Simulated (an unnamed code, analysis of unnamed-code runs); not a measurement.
**V_B in BP (F-43m), charge −1**

How does the lattice of BP (F-43m) respond to V_B at charge −1, and which states lie at the filling edge? The model is a cell of 54 host atoms with 1 B taken out.

Main program and level: unnamed code; plane-wave PAW DFT, PBE; relaxation and single points of a defect supercell at fixed charge in a uniform background.

### Step 1. The starting structure

The cell holds 53 atoms: 26 B and 27 P. Cell: a = 9.648 Å, b = 9.648 Å, c = 9.648 Å, α = 60.0°, β = 60.0°, γ = 60.0°. It derives from BP (space group F-43m). Nearest the centre at fractional (0.667, 0.333, 0.667): P22 at 1.97 Å, P40 at 1.97 Å, P24 at 1.97 Å, P28 at 1.97 Å, B9 at 3.22 Å, B5 at 3.22 Å, B37 at 3.22 Å, B25 at 3.22 Å. The cell carries charge −1.

Known beforehand: the electronic dielectric constant, 9.31, and the static one, 9.42, computed on the host (DFPT, PBEsol, on the r2SCAN cell), and a cell off the functional's own equilibrium shifts the ionic part.

The cell's shortest repeat is 9.6 Å.

Spin is on, and the cell's moment is fixed at 2 μB.

### Step 2. Relaxing the atoms, PBE

Random displacements of about 0.05 Å break the site symmetry at the start, so that the relaxation can reach a distorted minimum if there is one. Forces are taken at the zone centre alone. The cell holds 1 electron more than the neutral one, with a uniform background that keeps it neutral on the whole. The moment is locked at 2 μB to get this spin state; other moments, where tried, are runs of their own.

Contents of qm1_M2.relax_smeared/input.yaml:

```yaml
crystal:
  lattice:
    - [0.0, 6.82214757, 6.82214757]
    - [6.82214757, 0.0, 6.82214757]
    - [6.82214757, 6.82214757, 0.0]
  atoms:
    - { symbol: B, position: [0.0, 0.0, 0.0] }
    - { symbol: P, position: [0.25, 0.25, 0.25] }
    - { symbol: B, position: [0.0, 0.0, 0.33333333] }
    - { symbol: P, position: [0.25, 0.25, 0.58333333] }
    - { symbol: B, position: [0.0, 0.0, 0.66666667] }
    - { symbol: P, position: [0.25, 0.25, 0.91666667] }
    - { symbol: B, position: [0.0, 0.33333333, 0.0] }
    - { symbol: P, position: [0.25, 0.58333333, 0.25] }
    - { symbol: B, position: [0.0, 0.33333333, 0.33333333] }
    - { symbol: P, position: [0.25, 0.58333333, 0.58333333] }
    - { symbol: B, position: [0.0, 0.33333333, 0.66666667] }
    - { symbol: P, position: [0.25, 0.58333333, 0.91666667] }
    - { symbol: B, position: [0.0, 0.66666667, 0.0] }
    - { symbol: P, position: [0.25, 0.91666667, 0.25] }
    - { symbol: B, position: [0.0, 0.66666667, 0.33333333] }
    - { symbol: P, position: [0.25, 0.91666667, 0.58333333] }
    - { symbol: B, position: [0.0, 0.66666667, 0.66666667] }
    - { symbol: P, position: [0.25, 0.91666667, 0.91666667] }
    - { symbol: B, position: [0.33333333, 0.0, 0.0] }
    - { symbol: P, position: [0.58333333, 0.25, 0.25] }
    - { symbol: B, position: [0.33333333, 0.0, 0.33333333] }
    - { symbol: P, position: [0.58333333, 0.25, 0.58333333] }
    - { symbol: B, position: [0.33333333, 0.0, 0.66666667] }
    - { symbol: P, position: [0.58333333, 0.25, 0.91666667] }
    - { symbol: B, position: [0.33333333, 0.33333333, 0.0] }
    - { symbol: P, position: [0.58333333, 0.58333333, 0.25] }
    - { symbol: B, position: [0.33333333, 0.33333333, 0.33333333] }
    - { symbol: P, position: [0.58333333, 0.58333333, 0.58333333] }
    - { symbol: B, position: [0.33333333, 0.33333333, 0.66666667] }
    - { symbol: P, position: [0.58333333, 0.58333333, 0.91666667] }
    - { symbol: B, position: [0.33333333, 0.66666667, 0.0] }
    - { symbol: P, position: [0.58333333, 0.91666667, 0.25] }
    - { symbol: B, position: [0.33333333, 0.66666667, 0.33333333] }
    - { symbol: P, position: [0.58333333, 0.91666667, 0.58333333] }
    - { symbol: B, position: [0.33333333, 0.66666667, 0.66666667] }
    - { symbol: P, position: [0.58333333, 0.91666667, 0.91666667] }
    - { symbol: B, position: [0.66666667, 0.0, 0.0] }
    - { symbol: P, position: [0.91666667, 0.25, 0.25] }
    - { symbol: B, position: [0.66666667, 0.0, 0.33333333] }
    - { symbol: P, position: [0.91666667, 0.25, 0.58333333] }
    - { symbol: B, position: [0.66666667, 0.0, 0.66666667] }
    - { symbol: P, position: [0.91666667, 0.25, 0.91666667] }
    - { symbol: B, position: [0.66666667, 0.33333333, 0.0] }
    - { symbol: P, position: [0.91666667, 0.58333333, 0.25] }
    - { symbol: B, position: [0.66666667, 0.33333333, 0.33333333] }
    - { symbol: P, position: [0.91666667, 0.58333333, 0.58333333] }
    - { symbol: P, position: [0.91666667, 0.58333333, 0.91666667] }
    - { symbol: B, position: [0.66666667, 0.66666667, 0.0] }
    - { symbol: P, position: [0.91666667, 0.91666667, 0.25] }
    - { symbol: B, position: [0.66666667, 0.66666667, 0.33333333] }
    - { symbol: P, position: [0.91666667, 0.91666667, 0.58333333] }
    - { symbol: B, position: [0.66666667, 0.66666667, 0.66666667] }
    - { symbol: P, position: [0.91666667, 0.91666667, 0.91666667] }
  host:
    repeats: [3, 3, 3]
    atoms:
      - { symbol: B, position: [0.0, 0.0, 0.0] }
      - { symbol: P, position: [0.75, 0.75, 0.75] }
total_charge: -1
basis:
  ecutwfc: 420
  xc_grid: 2
hamiltonian:
  xc: pbe
  pseudopotentials: { kind: paw, paw: { folder: soft_1 } }
kpoints:
  mp_grid: { grid: [1, 1, 1] }
magnetization:
  spin_polarized: true
  initial_magnetization: 2
  spin_locking: { lock_magnetization: hard }
scf:
  occupations: { method: fermi_dirac, width: 0.01 }
  max_iter: 100
output:
  forces: true
  charged_corrections:
    epsilon: 9.31
    static_epsilon: 9.42
    defect_position: [0.666667, 0.333333, 0.666667]
relax:
  f_tol: 0.01
  max_steps: 80
  random_displacement: { amplitude: 0.05, seed: 2555 }
checkpoint:
  write: "../qm1_M2.relax_smeared.run"
  compress: false
  write_wavefunctions: true
  write_every: 100000
```

The run is started by

```bash
$ dft run input.yaml --threads 4 --pin off --max-ram 7536MiB --backend cpu --events-out ev --progress --plain --runs-dir out
```

Numbers of over 12 decimals in the logs are rounded to 6 here.

The log of the run:

```text
[... repeated set-up lines and file paths are left out, and long positions are rounded to six places ...]
Engine: dft, aarch64-unknown-linux-gnu
Pseudopotentials: kind: paw
Pseudopotential: B, paw, valence charge 3, recommended cutoff 420 eV (normal), soft_1/B.paw
Pseudopotential: P, paw, valence charge 5, recommended cutoff 420 eV (normal), soft_1/P.paw
Functional definition: PBE
  parameter kappa = 0.804
  parameter beta = 0.066725
  exchange = pbe_x(kappa = kappa, mu = beta*pi^2/3)
  correlation = pbe_c(beta = beta)
Crystal: 53 atoms, lattice volume = 635.029 Å³
Basis set: ecut = 420 eV, 12339 PW (Γ), exchange–correlation on 144×144×144 points (8 copies of the dense FFT grid, shifted against one another)
Bands: 161, of which v1, the nominal top of the filled ones, is band 107 counted from 1 (106 counted from 0)
Symmetry: 1 space group operations
k-points: 1
Non-local potential: B, projectors of the file, l = 0: 2, l = 1: 2, l = 2: 1
Non-local potential: P, projectors of the file, l = 0: 2, l = 1: 2, l = 2: 1
PAW form: soft (Blöchl's): semilocal exchange-correlation on the pseudo side does not see the compensation charge
PAW one-centre angular grid: B, 110 points (default); XC on 64 Gauss nodes
PAW one-centre angular grid: P, 110 points (default); XC on 64 Gauss nodes
Initial density: superposition of atomic densities (chi_scale 0.1, normalization cell)
Starting moments: Σ|m| = 2 μB on 53 of 53 sites
Initial wavefunctions: pseudopotential atomic-orbital guess
Functional: x = pbe(κ = 0.804, μ = 0.219515), c = pbe(β = 0.066725)
SCF iter   1: F=—  HF=-24468.969088 eV  |F-HF|=—  |Δ(HF+E_count)|=         —  Δρ=4.68e-2 (↑4.64e-2 ↓4.68e-2)  dr2=6.23e1  dr2_m=1.08e-1  M=2.000 μB ∫|m|=2.002 μB  β_m=0.30  ethr=3.10e-3  ⟨swp⟩=8.0  Hψ=1632  notcnv=0  defer=6
preconditioner: auto → Resta (q_TF=auto, 2.276 Å⁻¹)  ε∞=5.4  [insulator: Δε(μ)=0.024 eV  Ē_g=10.292 eV  σ=0.010 eV  W_gap=0.54  n_scr=136 (ndim 8)  ℏωp=21.6 eV  f_vac=0.000  D(μ)=35.68/eV (n_scr^D=330)  ε∞_Penn≈5.4]
spin=Collinear: Resta preconditioning applied to the charge; magnetization (m = ρ↑ − ρ↓) channel mixes plain (no charge-response kernel on spin).
SCF iter   2: F=—  HF=-24457.357813 eV  |F-HF|=—  |Δ(HF+E_count)|=    1.16e1  Δρ=3.13e-2 (↑3.11e-2 ↓3.13e-2)  dr2=2.62e1  dr2_m=6.77e-2  M=2.000 μB ∫|m|=2.006 μB  β_m=0.57  ethr=3.10e-3  ⟨swp⟩=2.0  Hψ=546  notcnv=0  defer=94
SCF iter   3: F=—  HF=-24449.745125 eV  |F-HF|=—  |Δ(HF+E_count)|=    7.61e0  Δρ=1.06e-2 (↑6.52e-3 ↓1.06e-2)  dr2=2.76e0  dr2_m=7.87e-2  M=2.000 μB ∫|m|=2.071 μB  β_m=0.59  ethr=3.10e-3  ⟨swp⟩=3.0  Hψ=468  notcnv=0  defer=94
SCF iter   4: F=—  HF=-24449.374209 eV  |F-HF|=—  |Δ(HF+E_count)|=   3.71e-1  Δρ=3.49e-3 (↑2.95e-3 ↓3.49e-3)  dr2=3.49e-1  dr2_m=5.73e-3  M=2.000 μB ∫|m|=2.095 μB  β_m=0.64  ethr=1.29e-3  ⟨swp⟩=2.5  Hψ=440  notcnv=0  defer=89
SCF iter   5: F=—  HF=-24449.410604 eV  |F-HF|=—  |Δ(HF+E_count)|=   3.64e-2  Δρ=1.75e-3 (↑9.57e-4 ↓1.75e-3)  dr2=4.68e-2  dr2_m=4.05e-3  M=2.000 μB ∫|m|=2.116 μB  β_m=0.80  ethr=1.63e-4  ⟨swp⟩=3.0  Hψ=466  notcnv=0  defer=89
SCF iter   6: F=—  HF=-24449.434729 eV  |F-HF|=—  |Δ(HF+E_count)|=   2.41e-2  Δρ=7.74e-4 (↑3.28e-4 ↓7.74e-4)  dr2=1.22e-2  dr2_m=7.44e-4  M=2.000 μB ∫|m|=2.162 μB  β_m=0.78  ethr=2.19e-5  ⟨swp⟩=3.0  Hψ=426  notcnv=0  defer=89
SCF iter   7: F=—  HF=-24449.437240 eV  |F-HF|=—  |Δ(HF+E_count)|=   2.51e-3  Δρ=2.26e-4 (↑1.14e-4 ↓2.26e-4)  dr2=1.10e-3  dr2_m=6.22e-5  M=2.000 μB ∫|m|=2.168 μB  β_m=0.76  ethr=5.72e-6  ⟨swp⟩=3.0  Hψ=442  notcnv=0  defer=89
SCF iter   8: F=—  HF=-24449.437862 eV  |F-HF|=—  |Δ(HF+E_count)|=   6.21e-4  Δρ=2.55e-4 (↑5.39e-5 ↓2.55e-4)  dr2=1.09e-3  dr2_m=1.05e-4  M=2.000 μB ∫|m|=2.173 μB  β_m=0.76  ethr=5.15e-7  ⟨swp⟩=2.0  Hψ=398  notcnv=0  defer=89
SCF iter   9: F=—  HF=-24449.437888 eV  |F-HF|=—  |Δ(HF+E_count)|=   2.60e-5  Δρ=1.09e-4 (↑2.50e-5 ↓1.09e-4)  dr2=1.55e-4  dr2_m=2.18e-5  M=2.000 μB ∫|m|=2.177 μB  β_m=0.88  ethr=5.09e-7  ⟨swp⟩=2.0  Hψ=278  notcnv=0  defer=89
SCF iter  10: F=—  HF=-24449.437916 eV  |F-HF|=—  |Δ(HF+E_count)|=   2.78e-5  Δρ=2.54e-5 (↑1.11e-5 ↓2.54e-5)  dr2=9.62e-6  dr2_m=1.23e-6  M=2.000 μB ∫|m|=2.181 μB  β_m=0.94  ethr=7.26e-8  ⟨swp⟩=2.5  Hψ=425  notcnv=0  defer=89
SCF iter  11: F=—  HF=-24449.437919 eV  |F-HF|=—  |Δ(HF+E_count)|=   3.32e-6  Δρ=1.32e-5 (↑2.89e-6 ↓1.32e-5)  dr2=2.63e-6  dr2_m=2.89e-7  M=2.000 μB ∫|m|=2.182 μB  β_m=0.93  ethr=1.17e-9  ⟨swp⟩=5.0  Hψ=938  notcnv=0
SCF iter  12: F=—  HF=-24449.437919 eV  |F-HF|=—  |Δ(HF+E_count)|=   2.73e-7  Δρ=3.98e-6 (↑1.78e-6 ↓3.98e-6)  dr2=3.70e-7  dr2_m=2.56e-8  M=2.000 μB ∫|m|=2.182 μB  β_m=0.93  ethr=1.17e-9  ⟨swp⟩=4.5  Hψ=817  notcnv=0
SCF iter  13: F=—  HF=-24449.437919 eV  |F-HF|=—  |Δ(HF+E_count)|=   3.92e-8  Δρ=4.57e-6 (↑5.37e-7 ↓4.57e-6)  dr2=3.33e-7  dr2_m=3.37e-8  M=2.000 μB ∫|m|=2.182 μB  β_m=0.96  ethr=1.73e-10  ⟨swp⟩=3.5  Hψ=710  notcnv=0
SCF iter  14: F=-24449.437919 eV  HF=-24449.437919 eV  |F-HF|=3.34e-8  |Δ(HF+E_count)|=  4.51e-10  Δρ=1.73e-6 (↑2.39e-7 ↓1.73e-6)  dr2=4.97e-8  dr2_m=4.61e-9  M=2.000 μB ∫|m|=2.182 μB  ethr=1.55e-10  ⟨swp⟩=3.0  Hψ=576  notcnv=0
SCF 1 converged in 14 iterations: F = -24449.437919 eV  dr2 = 4.97e-8
  greatest PAW one-centre occupation: 0.786 electrons in one spin orbital (limit 2), on the P atom at site 27 (counted from 0), in its partial waves of l = 0
relax step   1: F+E_penalty+E_count = -24449.43791911 eV  Δ(F+E_penalty+E_count) = +0.000e0 eV  max|allowed force component| = 1.511e0 eV/Å  Δτ_max = 0.0000 Å  (14 SCF iters, dr2 threshold 2.50e-6 eV, accepted)
[... the SCF cycles and remarks between the steps are left out from here to the last step ...]
relax step   2: F+E_penalty+E_count = -24450.76659573 eV  Δ(F+E_penalty+E_count) = -1.329e0 eV  max|allowed force component| = 9.537e-1 eV/Å  Δτ_max = 0.1358 Å  (10 SCF iters, dr2 threshold 1.00e-4 eV, accepted)
relax step   3: F+E_penalty+E_count = -24451.19717201 eV  Δ(F+E_penalty+E_count) = -4.306e-1 eV  max|allowed force component| = 1.438e-1 eV/Å  Δτ_max = 0.0794 Å  (10 SCF iters, dr2 threshold 5.68e-5 eV, accepted)
relax step   4: F+E_penalty+E_count = -24451.21348583 eV  Δ(F+E_penalty+E_count) = -1.631e-2 eV  max|allowed force component| = 1.233e-1 eV/Å  Δτ_max = 0.0599 Å  (11 SCF iters, dr2 threshold 1.29e-6 eV, accepted)
relax step   5: F+E_penalty+E_count = -24451.21970235 eV  Δ(F+E_penalty+E_count) = -6.217e-3 eV  max|allowed force component| = 8.842e-2 eV/Å  Δτ_max = 0.0301 Å  (10 SCF iters, dr2 threshold 9.50e-7 eV, accepted)
relax step   6: F+E_penalty+E_count = -24451.22399883 eV  Δ(F+E_penalty+E_count) = -4.296e-3 eV  max|allowed force component| = 6.183e-2 eV/Å  Δτ_max = 0.0176 Å  (8 SCF iters, dr2 threshold 4.02e-6 eV, accepted)
relax step   7: F+E_penalty+E_count = -24451.22849095 eV  Δ(F+E_penalty+E_count) = -4.492e-3 eV  max|allowed force component| = 9.146e-2 eV/Å  Δτ_max = 0.0287 Å  (8 SCF iters, dr2 threshold 1.87e-6 eV, accepted)
relax step   8: F+E_penalty+E_count = -24451.16732616 eV  Δ(F+E_penalty+E_count) = +6.116e-2 eV  max|allowed force component| = 5.096e-1 eV/Å  Δτ_max = 0.1983 Å  (7 SCF iters, dr2 threshold 4.09e-6 eV, rejected (line search))
relax step   9: F+E_penalty+E_count = -24451.23640205 eV  Δ(F+E_penalty+E_count) = -7.911e-3 eV  max|allowed force component| = 9.815e-2 eV/Å  Δτ_max = 0.0397 Å  (10 SCF iters, accepted)
relax step  10: F+E_penalty+E_count = -24451.24401998 eV  Δ(F+E_penalty+E_count) = -7.618e-3 eV  max|allowed force component| = 1.420e-1 eV/Å  Δτ_max = 0.0959 Å  (7 SCF iters, dr2 threshold 9.63e-6 eV, accepted)
relax step  11: F+E_penalty+E_count = -24451.25094217 eV  Δ(F+E_penalty+E_count) = -6.922e-3 eV  max|allowed force component| = 5.427e-2 eV/Å  Δτ_max = 0.0557 Å  (5 SCF iters, dr2 threshold 2.02e-5 eV, accepted)
relax step  12: F+E_penalty+E_count = -24451.25218425 eV  Δ(F+E_penalty+E_count) = -1.242e-3 eV  max|allowed force component| = 1.805e-2 eV/Å  Δτ_max = 0.0079 Å  (6 SCF iters, dr2 threshold 4.30e-7 eV, accepted)
SCF iter   1: F=—  HF=-24451.252067 eV  |F-HF|=—  |Δ(HF+E_count)|=         —  Δρ=1.20e-4 (↑1.20e-4 ↓1.16e-4)  dr2=4.85e-4  dr2_m=3.31e-6  M=2.000 μB ∫|m|=2.150 μB  β_m=0.30  ethr=2.70e-6  ⟨swp⟩=6.0  Hψ=916  notcnv=0  defer=94
SCF iter   2: F=—  HF=-24451.252014 eV  |F-HF|=—  |Δ(HF+E_count)|=   5.35e-5  Δρ=8.21e-5 (↑8.21e-5 ↓7.92e-5)  dr2=2.04e-4  dr2_m=1.83e-6  M=2.000 μB ∫|m|=2.150 μB  β_m=0.59  ethr=2.27e-7  ⟨swp⟩=2.0  Hψ=376  notcnv=0  defer=94
SCF iter   3: F=—  HF=-24451.251972 eV  |F-HF|=—  |Δ(HF+E_count)|=   4.18e-5  Δρ=1.48e-5 (↑1.48e-5 ↓1.44e-5)  dr2=3.80e-6  dr2_m=1.07e-7  M=2.000 μB ∫|m|=2.150 μB  β_m=0.74  ethr=9.53e-8  ⟨swp⟩=2.0  Hψ=416  notcnv=0  defer=94
SCF iter   4: F=—  HF=-24451.252372 eV  |F-HF|=—  |Δ(HF+E_count)|=   3.99e-4  Δρ=3.83e-6 (↑3.83e-6 ↓3.80e-6)  dr2=4.91e-7  dr2_m=1.16e-8  M=2.000 μB ∫|m|=2.150 μB  β_m=0.78  ethr=1.77e-9  ⟨swp⟩=3.0  Hψ=418  notcnv=0  defer=94
iter 5 did not close the SCF: its close was put off for a magnetic moment that had not settled (scf_convergence_deferred on its scf_iter line)
SCF iter   5: F=-24451.252372 eV  HF=-24451.252372 eV  |F-HF|=3.57e-9  |Δ(HF+E_count)|=   8.49e-8  Δρ=1.02e-6 (↑1.02e-6 ↓1.02e-6)  dr2=3.13e-8  dr2_m=9.84e-10  M=2.000 μB ∫|m|=2.150 μB  β_m=0.83  ethr=4.67e-11  ⟨swp⟩=5.0  Hψ=887  notcnv=0
SCF iter   6: F=-24451.252372 eV  HF=-24451.252372 eV  |F-HF|=1.08e-9  |Δ(HF+E_count)|=   1.44e-8  Δρ=3.77e-7 (↑3.77e-7 ↓3.69e-7)  dr2=3.79e-9  dr2_m=1.18e-10  M=2.000 μB ∫|m|=2.150 μB  ethr=1.46e-11  ⟨swp⟩=2.0  Hψ=774  notcnv=0
SCF 13 converged in 6 iterations: F = -24451.252372 eV  dr2 = 3.79e-9
relax step  13: F+E_penalty+E_count = -24451.25237166 eV  Δ(F+E_penalty+E_count) = -1.874e-4 eV  max|allowed force component| = 9.472e-3 eV/Å  Δτ_max = 0.0115 Å  (6 SCF iters, accepted)
NSCF: frozen V_eff on 1 k-points
the band table was solved once a step of the walk had ended and its energy, with any forces and stress, was formed, with the checks that follow a solve (1749 applications of the Hamiltonian). They found nothing against the state; [...]
SCF converged after 6 iterations
Stability checked in part: among states of this total moment the steps that led to this state did not find it unstable. No probe was made; neither looks for a lower state of another moment (fixed_total_moment; see scf.lower_state_search)
Magnetization: 2.0000 μB (108.0000 up, 106.0000 down)
Absolute magnetization: 2.1549 μB (∫|ρ↑−ρ↓|, with the PAW one-centre terms)
Spin contamination: 0.0092 ħ² per cell (⟨S²⟩ above its minimum at these occupations)
Per-site moments (μB) at R_I (Å): [(-0.0006079, 0.810812), (0.015975, 0.798047), (-0.000824927, 0.809290), [... 50 left out ...]
Free energy (F): -24451.252372 eV
Harris-Foulkes:  -24451.252372 eV  (|F-HF|=1.08e-9)
Internal energy: -24451.252372 eV  (E = F + TS)
E sigma→0 (E₀):  -24451.252372 eV
Entropy (-TS):   -0.000000 eV (-0.000 meV/atom)
Fermi energy:    9.972972 (↑ 10.061760, ↓ 9.972967) eV
--- Per-component energies (eV) ---
  E_band       = 574.096163
  E_kinetic    = 3269.590895
  E_local      = -1881.905006  (includes V_loc(G=0)·N_el)
  E_nonlocal   = 1061.062515
  E_hartree    = 552.905160
  E_xc         = -2863.582031
  E_vxc        = -2706.049992  (∫ρ·V_xc dr)
  E_paw        = -17103.147760  (= ΣΔE_a)
  E_vpaw       = -274.412801  (= ΣTr[D̂ρ^β])
  E_aug_tail   = 0.000159  (compensation charges beyond the density's cutoff)
  E_ewald      = -7486.176304
  E_smearing   = -0.000000  (= −TS)
  E_closure    = -0.000000  (closes the sum)
  E_deformation_potential = -15.907223  (in the stress; not in F)
  Σ components = -24451.252372   (vs F -24451.252372, Δ=0.00e0)
--- Forces (eV/Å), atoms counted from 1 ---
  atom   1  B     -0.00084643     0.00248691    -0.00108725
  atom   2  P      0.00585457    -0.00273020    -0.00239529
  [... 2 atoms left out ...]
  atom   5  B     -0.00205538     0.00087594     0.00118751
  [... 5 atoms left out ...]
  atom  11  B      0.00113998    -0.00237215    -0.00255132
  [... 10 atoms left out ...]
  atom  22  P      0.00474898    -0.00042597    -0.00056162
  [... 1 atom left out ...]
  atom  24  P     -0.00215846    -0.00000064    -0.00249887
  atom  25  B     -0.00090463     0.00024893    -0.00020115
  [... 2 atoms left out ...]
  atom  28  P     -0.00665747     0.00122156    -0.00024889
  [... 8 atoms left out ...]
  atom  37  B     -0.00394432    -0.00127730     0.00254405
  [... 2 atoms left out ...]
  atom  40  P     -0.00120477     0.00299294     0.00120604
  [... 2 atoms left out ...]
  atom  43  B      0.00080890     0.00186773     0.00422862
  [... 8 atoms left out ...]
  atom  52  B      0.00456028     0.00101100     0.00296273
  [... 1 atom left out ...]
  max |Σ_I F_I| component: 1.55e-5 eV/Å
--- Charged-cell corrections in eV (Makov–Payne, q = -1.000 e, ε = 9.420) ---
  F (periodic)     = -24451.252372  (uncorrected; the corrections below are reported, never added to it)
  E_corr1          = +0.256830  (monopole, q²α_M/2εL)
  F Makov-Payne    = -24450.995541  (F + E_corr1; no measured alignment; for a localised charge, not one spread in a band: unchecked)
  no potential alignment in this run, which stands beside a crystal: run the host's input off dft write-host-input, and read the two finished runs by dft place-levels (neither reads a slab, a wire or a sheet, whose cell leaves a vacuum)
--- Band table (eV) ---
  k-point 0 ↑: bands = ["-6.4072", "-4.6814", "-4.5795", "-4.5786", [... 153 left out ...] "14.8517", "14.8522", "16.7839", "16.8841"]
  k-point 0 ↓: bands = ["-6.3721", "-4.6515", "-4.5325", "-4.5318", [... 153 left out ...] "14.9497", "14.9503", "16.8449", "16.9213"]
--- Relaxed structure (13 steps of the walk, 12 accepted, 0 SCFs on fresh bases) ---
  F+E_penalty+E_count = -24451.25237166 eV   max|allowed force component| = 9.472e-3 eV/Å
  atoms:
    - { symbol: B, position: [0.000658, 0.000609, -0.000687] }
    - { symbol: P, position: [0.249475, 0.251989, 0.247680] }
    [... 2 atoms left out ...]
    - { symbol: B, position: [0.001383, -0.000805, 0.666669] }
    [... 5 atoms left out ...]
    - { symbol: B, position: [0.001461, 0.333920, 0.666640] }
    [... 10 atoms left out ...]
    - { symbol: P, position: [0.577466, 0.244447, 0.578208] }
    [... 1 atom left out ...]
    - { symbol: P, position: [0.562365, 0.229376, 0.980093] }
    - { symbol: B, position: [0.327281, 0.335891, 0.002126] }
    [... 2 atoms left out ...]
    - { symbol: P, position: [0.577425, 0.601105, 0.578228] }
    [... 8 atoms left out ...]
    - { symbol: B, position: [0.668878, -0.005727, 0.002185] }
    [... 2 atoms left out ...]
    - { symbol: P, position: [0.933911, 0.244514, 0.578259] }
    [... 2 atoms left out ...]
    - { symbol: B, position: [0.668895, 0.335844, 0.002161] }
    [... 8 atoms left out ...]
    - { symbol: B, position: [0.666990, 0.668348, 0.666658] }
    [... 1 atom left out ...]
```

It took 2.3 min on 4 threads of Arm Neoverse N1, shared host; peak memory 0.99 GiB; 9 min of CPU time.

[end of part 1 of 2]

[Logs are printed without paths, hosts, clocks, repeated set-up lines and the standing remarks that a program may print on its own settings, such as how far it seeks lower states.]

[Hosts, paths, dates, database ids (printed as entryN), source tags and the programs' standing remarks are cut or masked in the printed files.]

[A defect's name tells the site on which it was built; relaxed atoms can leave that site.]

[For some hosts the program warned that the k-mesh of the response run may be too coarse for force constants and the static dielectric constant; such warnings are not shown here.]
